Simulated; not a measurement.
Records of electronic-structure calculations.

**How settings change the result for LaSb (Fm-3m) (64 atoms)**

The cell holds 64 atoms: 32 La and 32 Sb. Its edges and angles: a = 12.980 Å, b = 12.980 Å, c = 12.980 Å, α = 90.0°, β = 90.0°, γ = 90.0°. It derives from LaSb (Fm-3m), repeated 2×2×2. LaSb, space group Fm-3m, structure from the Crystallography Open Database, 2 x 2 x 2 conventional cells; every coordinate displaced by a Gaussian of 0.06 A.

```
method                                           : Kohn-Sham DFT, PBE, PAW (set soft_2), plane waves (and 5 further levels or steps)
program                                          : unnamed code
settings of one run                              : cutoff 420 eV, 1×1×1 k-mesh, Fermi-Dirac occupations, smearing width 0.05 eV, threads 8, repeats 1×1×1
cost                                             : 11 runs, 18 min in all on 8 threads of Arm Neoverse V2, shared host (the runs of this entry)
notes                                            : One k-point samples the zone, so gaps and level spacings can miss the band edges. At 64 atoms the run with support functions high takes roughly 13 times the time of plane waves (whose run also made extra analyses, so the like-for-like ratio is larger), in 16 SCF cycles against 11. Only the Γ point is sampled in the main run, in a cell whose shortest periodic width is 13 Å. The levels lack spin–orbit coupling, which is large for the heavy elements here.
free energy per atom                             : -6368.4309 eV/atom
density                                          : 6.334 g/cm³
pressure                                         : 2.051 GPa
r.m.s. force component                           : 0.3295 eV/Å
spacing of highest filled and lowest empty level : 0.3033 eV
wall time of the 10 DFT runs                     : 18 min
```

Tightening the reference moves its forces by 0.0091 % with a cutoff of 600 eV and 25 % with the k-mesh 2×2×2, so it isn't converged in k-sampling. Of the other numerical variants, support functions high (0.011 %) and cutoff 350 eV (0.13 %) stay within 1 % of the reference; scf.occupations.method = "tetrahedron" and scf.occupations.width removed (2.2 %) lies over 1 %. Among the changes of functional, dispersion, potentials or spin set against this reference, functional PBEsol moves the forces most, by 19 meV/Å r.m.s. (5.6 %).

[Logs are printed without paths, hosts, clocks, repeated set-up lines and the standing remarks that a program may print on its own settings, such as how far it seeks lower states.]

[Hosts, paths, dates, database ids (printed as entryN), source tags and the programs' standing remarks are cut or masked in the printed files.]
